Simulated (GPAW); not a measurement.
BaZrO3 (Pm-3m), treated twice.

```xyz
5
Lattice="4.1913 0.0000 0.0000 0.0000 4.1913 0.0000 0.0000 0.0000 4.1913" Properties=species:S:1:pos:R:3 pbc="T T T"
Ba    0.0000    0.0000    0.0000
Zr    2.0957    2.0957    2.0957
O     0.0000    2.0957    2.0957
O     2.0957    0.0000    2.0957
O     2.0957    2.0957    0.0000
```

The cell and positions come from the Crystallography Open Database and are kept as given unless a step says otherwise. Spin-orbit coupling is left out unless a run names it.

The first (GPAW, one-shot HSE06 on PBE, PAW, 4×4×4 mesh, static) moved the gap on the mesh from 3.20 eV to 5.05 eV.

**Question.** What gap does the second give (GPAW, one-shot Hartree-Fock on PBE, PAW, 4×4×4 mesh, static)?

13.81 eV, that is +8.76 eV from the first. Without screening, exchange opens the gap far too much.

The 4×4×4 mesh is coarse for this cell, which bears on the long-range parts of exchange and screening.

Measured cost of this study's runs, whether or not they are used above (GPAW, BaZrO3, 5 atoms, cutoff 600 eV), all on 4 MPI ranks of Arm Neoverse V2, shared host:

| run | level | k-mesh | wall time |
| --- | --- | --- | --- |
| SCF | PBE | 6×6×6 | 11 s |
| hybrid levels | HSE06 on PBE | 4×4×4 | 3.9 s |
| hybrid levels | Hartree-Fock on PBE | 4×4×4 | 4 s |

Each time is that of one step. Some steps read the files of earlier runs, which need not all be listed here.

[Paths, hosts, dates, memory and timing lines, banners, echoed tables and standing remarks are left out of the program output.]

[Logs are printed without paths, hosts, clocks, repeated set-up lines and the standing remarks that a program may print on its own settings, such as how far it seeks lower states.]

[Runs of the session that timed out or met a known fault of the program may be left out.]

[Hosts, paths, dates, database ids (printed as entryN), source tags and the programs' standing remarks are cut or masked in the printed files.]
